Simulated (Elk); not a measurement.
**Optical spectrum of ZnSe (Stilleite), level by level**

How far do the settings move the optical read-outs of ZnSe (Stilleite)?

Method: DFT, PBE, all-electron APW+lo, Dirac cores, scalar-relativistic bands, independent-particle optical response without local fields, in Elk 11.2.3 (patched build).

### 1. Starting point

Symmetry: F-43m, No. 216, cubic system. Conventional cell: a = 5.668 Å, b = 5.668 Å, c = 5.668 Å, α = 90.00°, β = 90.00°, γ = 90.00°. Nearest to Se lie 4 Zn at 2.45 Å. Nearest to Zn lie 4 Se at 2.45 Å. Farther neighbours and most contacts between anions are not listed.

### 2. Ground state

First the ground state: is it a metal or has it a gap?

This step: DFT, PBE, all-electron APW+lo, Dirac cores, scalar-relativistic bands, ground state (Elk 11.2.3 (patched build)).

The input, elk.in:

```
tasks
  0
  120

xctype
  20

nempty
  12

lorbcnd
  .true.

rgkmax
  7.0

swidth
  0.0018375

maxscl
  100

epsengy
  1e-05

sppath
  './'

avec
  0.000000000000 5.355105891965 5.355105891965
  5.355105891965 0.000000000000 5.355105891965
  5.355105891965 5.355105891965 0.000000000000

atoms
  2
  'Se.in'
  1
  0.750000000000 0.750000000000 0.750000000000   0.000 0.000 0.000
  'Zn.in'
  1
  0.000000000000 0.000000000000 0.000000000000   0.000 0.000 0.000

ngridk
  11 11 11
```

Run with:

```
$ OMP_NUM_THREADS=4 elk
```

Numbers of over 12 decimals in the logs are rounded to 6 here.

Log:

```text
┌─────────────────────────┐
│ Elk code version 11.2.3 │
└─────────────────────────┘

All units are atomic (Hartree, Bohr, etc.)

┌─────────────────────────────────────────────────┐
│ Ground-state run starting from atomic densities │
└─────────────────────────────────────────────────┘

Lattice vectors :
   0.000000000       5.355105892       5.355105892
   5.355105892       0.000000000       5.355105892
   5.355105892       5.355105892       0.000000000

Reciprocal lattice vectors :
 -0.5866536941      0.5866536941      0.5866536941
[...]
species : 1 (Se)
   atom 1                    :    32.26227598     (  0.1173070636E-03)
  species : 2 (Zn)
   atom 1                    :    28.71992142     (  0.1527947651E-03)
 total in muffin-tins        :    60.98219740
 total calculated charge     :    63.99957845
 total charge                :    64.00000000
 error                       :   0.4215512162E-03

┌──────────────────────────────┐
│ Self-consistent loop stopped │
└──────────────────────────────┘

Warning : core states of species 1 leak from the muffin-tin :   0.1173070636E-03

Warning : core states of species 2 leak from the muffin-tin :   0.1527947651E-03

Wrote STATE.OUT
[key lines of the parts left out:]
total energy                :     -4226.3938473941
```

It took 23 s on 4 threads of Arm Neoverse V1, shared host; peak memory 0.1 GiB; 86 s of CPU time.

Numbers from this step:

```
total energy           : -4226 Ha
Fermi energy           : 4.093 eV
DOS at the Fermi level : 4.95e-7 states/eV/cell
gap on the k-mesh      : 1.275 eV
direct gap on the mesh : 1.275 eV
```

There is a gap, 1.27 eV on this mesh (points off the mesh can give less), so no carriers' term is needed.

### 3. Independent particles

With the density converged, the vertical transitions are summed over the zone.

This step: DFT, PBE, all-electron APW+lo, Dirac cores, scalar-relativistic bands, independent-particle optical response without local fields (Elk 11.2.3 (patched build)).

Changes to elk.in since step 2:

```diff
@@ -1,4 +1,6 @@
 tasks
-  0
-  120
+  121
+
+optcomp
+  1 1
 
@@ -17,9 +19,7 @@
 swidth
-  0.0018375
+  0.0055124
 
-maxscl
-  100
-
-epsengy
-  1e-05
+wplot
+  400 100 0
+  0.0 0.51449
```

Run with:

```
$ OMP_NUM_THREADS=4 elk
```

Log:

```text
┌─────────────────────────────────┐
│ Elk code version 11.2.3 started │
└─────────────────────────────────┘

Info(readinput): the functional depends on the density's gradient
 muffin-tin radial points multiplied by    2.00000
 (not where nrmtscf is given)

┌────────────────────┐
│ Current task : 121 │
└────────────────────┘
Info(checkmt): changed muffin-tin radius of species 1 (Se) from   2.4000 to   2.2938
Info(checkmt): changed muffin-tin radius of species 2 (Zn) from   2.4000 to   2.2938

Info(findsymcrys): atomic basis shift (lattice) :
  0.2500000000      0.2500000000      0.2500000000
See GEOMETRY.OUT for new atomic positions

Info(dielectric):
 dielectric tensor written to EPSILON_ij.OUT
 optical conductivity written to SIGMA_ij.OUT
 for components
  i = 1, j = 1

┌──────────────────┐
│ Elk code stopped │
└──────────────────┘
```

Run time: 2.1 s. Hardware: 4 threads; peak memory 0.04 GiB; 8.8 s of CPU time.

Read-outs, printed or worked out from the files:

| Quantity | Value |
| --- | --- |
| electronic dielectric constant ε∞, mean over x, y and z (by symmetry where fewer were run) | 7.736 |

The Im ε, E ∥ x has structure finer than the step of the table below, so its rows give means over 0.5 eV, whole bins alone (the curve runs from 0 to 14.0 eV). Peaks (eV: height): 3.36: 7.40, 3.99: 8.55, 5.35: 14.2, 7.00: 8.74.

Sum at mesh points, not converged in k; values under the direct gap are tails of Lorentzian lines. Table of Im ε, E ∥ x by photon energy; means over each step:

photon energy (eV), Im ε, E ∥ x and a bar:
```
      0.5        0.1 
      1.0        0.5 #
      1.5        0.8 ##
      2.0        1.7 ####
      2.5        2.0 ####
      3.0        3.4 ########
      3.5        5.9 #############
      4.0        7.3 #################
      4.5        6.2 ##############
      5.0        9.2 #####################
      5.5       13.1 ##############################
      6.0       10.6 ########################
      6.5        6.0 ##############
      7.0        7.8 ##################
      7.5        7.0 ################
      8.0        4.7 ###########
      8.5        3.8 #########
      9.0        2.8 ######
      9.5        2.5 ######
     10.0        2.3 #####
     10.5        1.9 ####
     11.0        1.5 ###
     11.5        1.3 ###
     12.0        1.3 ###
     12.5        1.0 ##
     13.0        0.9 ##
     13.5        0.8 ##
```

### 4. Scissors of 0.25 eV

A scissors shift moves all empty bands up rigidly, as a cheap stand-in for the quasiparticle correction.

Changes to elk.in since step 3:

```diff
@@ -25,2 +25,5 @@
 
+scissor
+  0.009187
+
 sppath
```

Run with:

```
$ OMP_NUM_THREADS=4 elk
```

Log:

```text
┌─────────────────────────────────┐
│ Elk code version 11.2.3 started │
└─────────────────────────────────┘

Info(readinput): the functional depends on the density's gradient
 muffin-tin radial points multiplied by    2.00000
 (not where nrmtscf is given)

┌────────────────────┐
│ Current task : 121 │
└────────────────────┘
Info(checkmt): changed muffin-tin radius of species 1 (Se) from   2.4000 to   2.2938
Info(checkmt): changed muffin-tin radius of species 2 (Zn) from   2.4000 to   2.2938

Info(findsymcrys): atomic basis shift (lattice) :
  0.2500000000      0.2500000000      0.2500000000
See GEOMETRY.OUT for new atomic positions

Info(dielectric):
 dielectric tensor written to EPSILON_ij.OUT
 optical conductivity written to SIGMA_ij.OUT
 for components
  i = 1, j = 1

┌──────────────────┐
│ Elk code stopped │
└──────────────────┘
```

Run time: 2.1 s. Hardware: 4 threads; peak memory 0.04 GiB; 8.8 s of CPU time.

Numbers from this step:

| Quantity | Value |
| --- | --- |
| electronic dielectric constant ε∞, mean over x, y and z (by symmetry where fewer were run) | 7.375 |
| main peak of Im epsilon, first axis | 5.602 eV |

The Im ε has structure finer than the step of the table below, so its rows give means over 0.25 eV, whole bins alone (the curve runs from 0 to 14.0 eV). Peaks (eV: height): base run 3.360: 7.40, 3.990: 8.55, 5.355: 14.2, 7.000: 8.74; scissors of 0.25 eV 3.605: 7.39, 4.235: 8.55, 5.600: 14.2, 7.245: 8.74.

The runs together. Im ε against photon energy; means over each step:

| photon energy (eV) | base run | scissors of 0.25 eV |
| --- | --- | --- |
| 0.25 | 0.0393 | 0.0286 |
| 0.50 | 0.0883 | 0.0614 |
| 0.75 | 0.171 | 0.106 |
| 1.00 | 0.418 | 0.186 |
| 1.25 | 1.12 | 0.431 |
| 1.50 | 0.719 | 1.13 |
| 1.75 | 0.836 | 0.728 |
| 2.00 | 2.07 | 0.843 |
| 2.25 | 1.62 | 2.08 |
| 2.50 | 1.98 | 1.62 |
| 2.75 | 2.58 | 1.99 |
| 3.00 | 3.12 | 2.59 |
| 3.25 | 5.70 | 3.12 |
| 3.50 | 5.67 | 5.70 |
| 3.75 | 5.95 | 5.68 |
| 4.00 | 8.10 | 5.95 |
| 4.25 | 6.14 | 8.11 |
| 4.50 | 6.02 | 6.14 |
| 4.75 | 7.70 | 6.02 |
| 5.00 | 8.96 | 7.70 |
| 5.25 | 12.2 | 8.96 |
| 5.50 | 13.1 | 12.2 |
| 5.75 | 12.3 | 13.1 |
| 6.00 | 11.3 | 12.3 |
| 6.25 | 7.31 | 11.2 |
| 6.50 | 5.86 | 7.32 |
| 6.75 | 6.26 | 5.87 |
| 7.00 | 8.41 | 6.27 |
| 7.25 | 7.42 | 8.41 |
| 7.50 | 7.43 | 7.42 |
| 7.75 | 5.76 | 7.43 |
| 8.00 | 4.66 | 5.76 |
| 8.25 | 4.40 | 4.66 |
| 8.50 | 3.72 | 4.40 |
| 8.75 | 3.32 | 3.72 |
| 9.00 | 2.78 | 3.32 |
| 9.25 | 2.46 | 2.78 |
| 9.50 | 2.61 | 2.46 |
| 9.75 | 2.16 | 2.61 |
| 10.00 | 2.28 | 2.16 |
| 10.25 | 2.29 | 2.28 |
| 10.50 | 1.87 | 2.29 |
| 10.75 | 1.63 | 1.87 |
| 11.00 | 1.46 | 1.63 |
| 11.25 | 1.37 | 1.46 |
| 11.50 | 1.31 | 1.37 |
| 11.75 | 1.46 | 1.31 |
| 12.00 | 1.34 | 1.46 |
| 12.25 | 1.07 | 1.34 |
| 12.50 | 0.958 | 1.07 |
| 12.75 | 0.912 | 0.958 |
| 13.00 | 0.914 | 0.912 |
| 13.25 | 0.869 | 0.914 |
| 13.50 | 0.749 | 0.869 |
| 13.75 | 0.761 | 0.749 |

ε∞ goes from 7.74 to 7.37, at about the same cost with the bands' step included (this step alone took 2.1 s, against 2.1 s).

### 5. Scissors of 0.5 eV

Changes to elk.in since step 4:

```diff
@@ -26,3 +26,3 @@
 scissor
-  0.009187
+  0.018375
```

Run with:

```
$ OMP_NUM_THREADS=4 elk
```

Log:

```text
┌─────────────────────────────────┐
│ Elk code version 11.2.3 started │
└─────────────────────────────────┘

Info(readinput): the functional depends on the density's gradient
 muffin-tin radial points multiplied by    2.00000
 (not where nrmtscf is given)

┌────────────────────┐
│ Current task : 121 │
└────────────────────┘
Info(checkmt): changed muffin-tin radius of species 1 (Se) from   2.4000 to   2.2938
Info(checkmt): changed muffin-tin radius of species 2 (Zn) from   2.4000 to   2.2938

Info(findsymcrys): atomic basis shift (lattice) :
  0.2500000000      0.2500000000      0.2500000000
See GEOMETRY.OUT for new atomic positions

Info(dielectric):
 dielectric tensor written to EPSILON_ij.OUT
 optical conductivity written to SIGMA_ij.OUT
 for components
  i = 1, j = 1

┌──────────────────┐
│ Elk code stopped │
└──────────────────┘
```

Run time: 2.1 s. Hardware: 4 threads; peak memory 0.04 GiB.

Numbers from this step:

```
electronic dielectric constant ε∞, mean over x, y and z (by symmetry where fewer were run) : 7.06
main peak of Im epsilon, first axis                                                        : 5.852 eV
```

The Im ε has structure finer than the step of the table below, so its rows give means over 0.25 eV, whole bins alone (the curve runs from 0 to 14.0 eV). Peaks (eV: height): base run 3.360: 7.40, 3.990: 8.55, 5.355: 14.2, 7.000: 8.74; scissors of 0.5 eV 3.850: 7.37, 4.480: 8.54, 5.845: 14.2, 7.490: 8.73.

The runs together. The Im ε by photon energy; means over each step:

| photon energy (eV) | base run | scissors of 0.5 eV |
| --- | --- | --- |
| 0.25 | 0.0393 | 0.0221 |
| 0.50 | 0.0883 | 0.0463 |
| 0.75 | 0.171 | 0.0760 |
| 1.00 | 0.418 | 0.118 |
| 1.25 | 1.12 | 0.197 |
| 1.50 | 0.719 | 0.441 |
| 1.75 | 0.836 | 1.13 |
| 2.00 | 2.07 | 0.735 |
| 2.25 | 1.62 | 0.848 |
| 2.50 | 1.98 | 2.08 |
| 2.75 | 2.58 | 1.62 |
| 3.00 | 3.12 | 1.99 |
| 3.25 | 5.70 | 2.59 |
| 3.50 | 5.67 | 3.12 |
| 3.75 | 5.95 | 5.71 |
| 4.00 | 8.10 | 5.68 |
| 4.25 | 6.14 | 5.95 |
| 4.50 | 6.02 | 8.11 |
| 4.75 | 7.70 | 6.15 |
| 5.00 | 8.96 | 6.02 |
| 5.25 | 12.2 | 7.71 |
| 5.50 | 13.1 | 8.96 |
| 5.75 | 12.3 | 12.2 |
| 6.00 | 11.3 | 13.1 |
| 6.25 | 7.31 | 12.3 |
| 6.50 | 5.86 | 11.2 |
| 6.75 | 6.26 | 7.32 |
| 7.00 | 8.41 | 5.87 |
| 7.25 | 7.42 | 6.26 |
| 7.50 | 7.43 | 8.41 |
| 7.75 | 5.76 | 7.42 |
| 8.00 | 4.66 | 7.43 |
| 8.25 | 4.40 | 5.76 |
| 8.50 | 3.72 | 4.66 |
| 8.75 | 3.32 | 4.40 |
| 9.00 | 2.78 | 3.72 |
| 9.25 | 2.46 | 3.32 |
| 9.50 | 2.61 | 2.78 |
| 9.75 | 2.16 | 2.46 |
| 10.00 | 2.28 | 2.61 |
| 10.25 | 2.29 | 2.16 |
| 10.50 | 1.87 | 2.28 |
| 10.75 | 1.63 | 2.29 |
| 11.00 | 1.46 | 1.87 |
| 11.25 | 1.37 | 1.63 |
| 11.50 | 1.31 | 1.46 |
| 11.75 | 1.46 | 1.37 |
| 12.00 | 1.34 | 1.31 |
| 12.25 | 1.07 | 1.46 |
| 12.50 | 0.958 | 1.34 |
| 12.75 | 0.912 | 1.07 |
| 13.00 | 0.914 | 0.959 |
| 13.25 | 0.869 | 0.912 |
| 13.50 | 0.749 | 0.914 |
| 13.75 | 0.761 | 0.869 |

ε∞ goes from 7.74 to 7.06, at about the same cost with the bands' step included (this step alone took 2.1 s, against 2.1 s).

### 6. Scissors of 0.75 eV

Changes to elk.in since step 5:

```diff
@@ -26,3 +26,3 @@
 scissor
-  0.018375
+  0.027562
```

Run with:

```
$ OMP_NUM_THREADS=4 elk
```

Log:

```text
┌─────────────────────────────────┐
│ Elk code version 11.2.3 started │
└─────────────────────────────────┘

Info(readinput): the functional depends on the density's gradient
 muffin-tin radial points multiplied by    2.00000
 (not where nrmtscf is given)

┌────────────────────┐
│ Current task : 121 │
└────────────────────┘
Info(checkmt): changed muffin-tin radius of species 1 (Se) from   2.4000 to   2.2938
Info(checkmt): changed muffin-tin radius of species 2 (Zn) from   2.4000 to   2.2938

Info(findsymcrys): atomic basis shift (lattice) :
  0.2500000000      0.2500000000      0.2500000000
See GEOMETRY.OUT for new atomic positions

Info(dielectric):
 dielectric tensor written to EPSILON_ij.OUT
 optical conductivity written to SIGMA_ij.OUT
 for components
  i = 1, j = 1

┌──────────────────┐
│ Elk code stopped │
└──────────────────┘
```

The job ended after 2.1 s (4 threads; peak memory 0.04 GiB; 8.8 s of CPU time).

This step gave:

```
electronic dielectric constant ε∞, mean over x, y and z (by symmetry where fewer were run) : 6.781
main peak of Im epsilon, first axis                                                        : 6.101 eV
```

The Im ε has structure finer than the step of the table below, so its rows give means over 0.25 eV, whole bins alone (the curve runs from 0 to 14.0 eV). Peaks (eV: height): base run 3.360: 7.40, 3.990: 8.55, 5.355: 14.2, 7.000: 8.74; scissors of 0.75 eV 4.130: 7.35, 4.760: 8.54, 6.090: 14.2, 7.735: 8.73.

The runs together. Im ε against photon energy; means over each step:

| photon energy (eV) | base run | scissors of 0.75 eV |
| --- | --- | --- |
| 0.25 | 0.0393 | 0.0177 |
| 0.50 | 0.0883 | 0.0367 |
| 0.75 | 0.171 | 0.0586 |
| 1.00 | 0.418 | 0.0865 |
| 1.25 | 1.12 | 0.127 |
| 1.50 | 0.719 | 0.205 |
| 1.75 | 0.836 | 0.447 |
| 2.00 | 2.07 | 1.14 |
| 2.25 | 1.62 | 0.740 |
| 2.50 | 1.98 | 0.851 |
| 2.75 | 2.58 | 2.09 |
| 3.00 | 3.12 | 1.63 |
| 3.25 | 5.70 | 1.99 |
| 3.50 | 5.67 | 2.59 |
| 3.75 | 5.95 | 3.12 |
| 4.00 | 8.10 | 5.71 |
| 4.25 | 6.14 | 5.68 |
| 4.50 | 6.02 | 5.95 |
| 4.75 | 7.70 | 8.10 |
| 5.00 | 8.96 | 6.15 |
| 5.25 | 12.2 | 6.03 |
| 5.50 | 13.1 | 7.71 |
| 5.75 | 12.3 | 8.96 |
| 6.00 | 11.3 | 12.2 |
| 6.25 | 7.31 | 13.1 |
| 6.50 | 5.86 | 12.3 |
| 6.75 | 6.26 | 11.2 |
| 7.00 | 8.41 | 7.33 |
| 7.25 | 7.42 | 5.87 |
| 7.50 | 7.43 | 6.26 |
| 7.75 | 5.76 | 8.42 |
| 8.00 | 4.66 | 7.42 |
| 8.25 | 4.40 | 7.43 |
| 8.50 | 3.72 | 5.76 |
| 8.75 | 3.32 | 4.66 |
| 9.00 | 2.78 | 4.41 |
| 9.25 | 2.46 | 3.72 |
| 9.50 | 2.61 | 3.32 |
| 9.75 | 2.16 | 2.78 |
| 10.00 | 2.28 | 2.46 |
| 10.25 | 2.29 | 2.61 |
| 10.50 | 1.87 | 2.16 |
| 10.75 | 1.63 | 2.28 |
| 11.00 | 1.46 | 2.29 |
| 11.25 | 1.37 | 1.87 |
| 11.50 | 1.31 | 1.63 |
| 11.75 | 1.46 | 1.46 |
| 12.00 | 1.34 | 1.37 |
| 12.25 | 1.07 | 1.31 |
| 12.50 | 0.958 | 1.46 |
| 12.75 | 0.912 | 1.34 |
| 13.00 | 0.914 | 1.07 |
| 13.25 | 0.869 | 0.959 |
| 13.50 | 0.749 | 0.913 |
| 13.75 | 0.761 | 0.915 |

ε∞ goes from 7.74 to 6.78, at about the same cost with the bands' step included (this step alone took 2.1 s, against 2.1 s).

### 7. Scissors of 1 eV

Changes to elk.in since step 6:

```diff
@@ -26,3 +26,3 @@
 scissor
-  0.027562
+  0.036749
```

Run with:

```
$ OMP_NUM_THREADS=4 elk
```

Log:

```text
┌─────────────────────────────────┐
│ Elk code version 11.2.3 started │
└─────────────────────────────────┘

Info(readinput): the functional depends on the density's gradient
 muffin-tin radial points multiplied by    2.00000
 (not where nrmtscf is given)

┌────────────────────┐
│ Current task : 121 │
└────────────────────┘
Info(checkmt): changed muffin-tin radius of species 1 (Se) from   2.4000 to   2.2938
Info(checkmt): changed muffin-tin radius of species 2 (Zn) from   2.4000 to   2.2938

Info(findsymcrys): atomic basis shift (lattice) :
  0.2500000000      0.2500000000      0.2500000000
See GEOMETRY.OUT for new atomic positions

Info(dielectric):
 dielectric tensor written to EPSILON_ij.OUT
 optical conductivity written to SIGMA_ij.OUT
 for components
  i = 1, j = 1

┌──────────────────┐
│ Elk code stopped │
└──────────────────┘
```

Wall time 2.1 s (4 threads); peak memory 0.04 GiB.

Numbers from this step:

```
electronic dielectric constant ε∞, mean over x, y and z (by symmetry where fewer were run) : 6.532
main peak of Im epsilon, first axis                                                        : 6.351 eV
```

The Im ε has structure finer than the step of the table below, so its rows give means over 0.5 eV, whole bins alone (the curve runs from 0 to 14.0 eV). Peaks (eV: height): base run 3.36: 7.40, 3.99: 8.55, 5.35: 14.2, 7.00: 8.74; scissors of 1 eV 4.38: 7.38, 5.00: 8.55, 6.33: 14.1, 8.01: 8.73.

The runs together. Table of Im ε by photon energy; means over each step:

| photon energy (eV) | base run | scissors of 1 eV |
| --- | --- | --- |
| 0.5 | 0.0922 | 0.0302 |
| 1.0 | 0.512 | 0.0684 |
| 1.5 | 0.833 | 0.138 |
| 2.0 | 1.71 | 0.546 |
| 2.5 | 1.99 | 0.860 |
| 3.0 | 3.37 | 1.73 |
| 3.5 | 5.86 | 2.00 |
| 4.0 | 7.33 | 3.39 |
| 4.5 | 6.24 | 5.87 |
| 5.0 | 9.23 | 7.34 |
| 5.5 | 13.1 | 6.25 |
| 6.0 | 10.6 | 9.25 |
| 6.5 | 6.01 | 13.1 |
| 7.0 | 7.82 | 10.6 |
| 7.5 | 7.04 | 6.01 |
| 8.0 | 4.75 | 7.82 |
| 8.5 | 3.82 | 7.05 |
| 9.0 | 2.80 | 4.75 |
| 9.5 | 2.49 | 3.83 |
| 10.0 | 2.26 | 2.80 |
| 10.5 | 1.92 | 2.49 |
| 11.0 | 1.45 | 2.26 |
| 11.5 | 1.35 | 1.92 |
| 12.0 | 1.33 | 1.46 |
| 12.5 | 0.965 | 1.35 |
| 13.0 | 0.911 | 1.33 |
| 13.5 | 0.774 | 0.966 |

ε∞ goes from 7.74 to 6.53, at about the same cost with the bands' step included (this step alone took 2.1 s, against 2.1 s).

### 8. Scissors of 1.5 eV

The gap is opened by hand; the transitions move up and the static response falls.

Changes to elk.in since step 7:

```diff
@@ -26,3 +26,3 @@
 scissor
-  0.036749
+  0.055124
```

Run with:

```
$ OMP_NUM_THREADS=4 elk
```

Log:

```text
┌─────────────────────────────────┐
│ Elk code version 11.2.3 started │
└─────────────────────────────────┘

Info(readinput): the functional depends on the density's gradient
 muffin-tin radial points multiplied by    2.00000
 (not where nrmtscf is given)

┌────────────────────┐
│ Current task : 121 │
└────────────────────┘
Info(checkmt): changed muffin-tin radius of species 1 (Se) from   2.4000 to   2.2938
Info(checkmt): changed muffin-tin radius of species 2 (Zn) from   2.4000 to   2.2938

Info(findsymcrys): atomic basis shift (lattice) :
  0.2500000000      0.2500000000      0.2500000000
See GEOMETRY.OUT for new atomic positions

Info(dielectric):
 dielectric tensor written to EPSILON_ij.OUT
 optical conductivity written to SIGMA_ij.OUT
 for components
  i = 1, j = 1

┌──────────────────┐
│ Elk code stopped │
└──────────────────┘
```

Run time: 2.1 s. Hardware: 4 threads; peak memory 0.04 GiB.

Numbers from this step:

```
electronic dielectric constant ε∞, mean over x, y and z (by symmetry where fewer were run) : 6.101
main peak of Im epsilon, first axis                                                        : 6.852 eV
```

The Im ε has structure finer than the step of the table below, so its rows give means over 0.5 eV, whole bins alone (the curve runs from 0 to 14.0 eV). Peaks (eV: height): base run 3.36: 7.40, 3.99: 8.55, 5.35: 14.2, 7.00: 8.74; scissors of 1.5 eV 4.87: 7.41, 5.49: 8.57, 6.86: 14.2, 8.50: 8.74.

The runs together. Im ε against photon energy; means over each step:

| photon energy (eV) | base run | scissors of 1.5 eV |
| --- | --- | --- |
| 0.5 | 0.0922 | 0.0214 |
| 1.0 | 0.512 | 0.0463 |
| 1.5 | 0.833 | 0.0809 |
| 2.0 | 1.71 | 0.148 |
| 2.5 | 1.99 | 0.554 |
| 3.0 | 3.37 | 0.866 |
| 3.5 | 5.86 | 1.74 |
| 4.0 | 7.33 | 2.01 |
| 4.5 | 6.24 | 3.39 |
| 5.0 | 9.23 | 5.87 |
| 5.5 | 13.1 | 7.35 |
| 6.0 | 10.6 | 6.25 |
| 6.5 | 6.01 | 9.25 |
| 7.0 | 7.82 | 13.1 |
| 7.5 | 7.04 | 10.6 |
| 8.0 | 4.75 | 6.02 |
| 8.5 | 3.82 | 7.83 |
| 9.0 | 2.80 | 7.04 |
| 9.5 | 2.49 | 4.75 |
| 10.0 | 2.26 | 3.83 |
| 10.5 | 1.92 | 2.80 |
| 11.0 | 1.45 | 2.49 |
| 11.5 | 1.35 | 2.26 |
| 12.0 | 1.33 | 1.92 |
| 12.5 | 0.965 | 1.46 |
| 13.0 | 0.911 | 1.35 |
| 13.5 | 0.774 | 1.33 |

ε∞ goes from 7.74 to 6.10, at about the same cost with the bands' step included (this step alone took 2.1 s, against 2.1 s).

[end of part 1 of 2]

[Machine, clock and banner lines and Python warnings are left out of the logs.]

[Logs are printed without paths, hosts, clocks, repeated set-up lines and the standing remarks that a program may print on its own settings, such as how far it seeks lower states.]

[Hosts, paths, dates, database ids (printed as entryN), source tags and the programs' standing remarks are cut or masked in the printed files.]
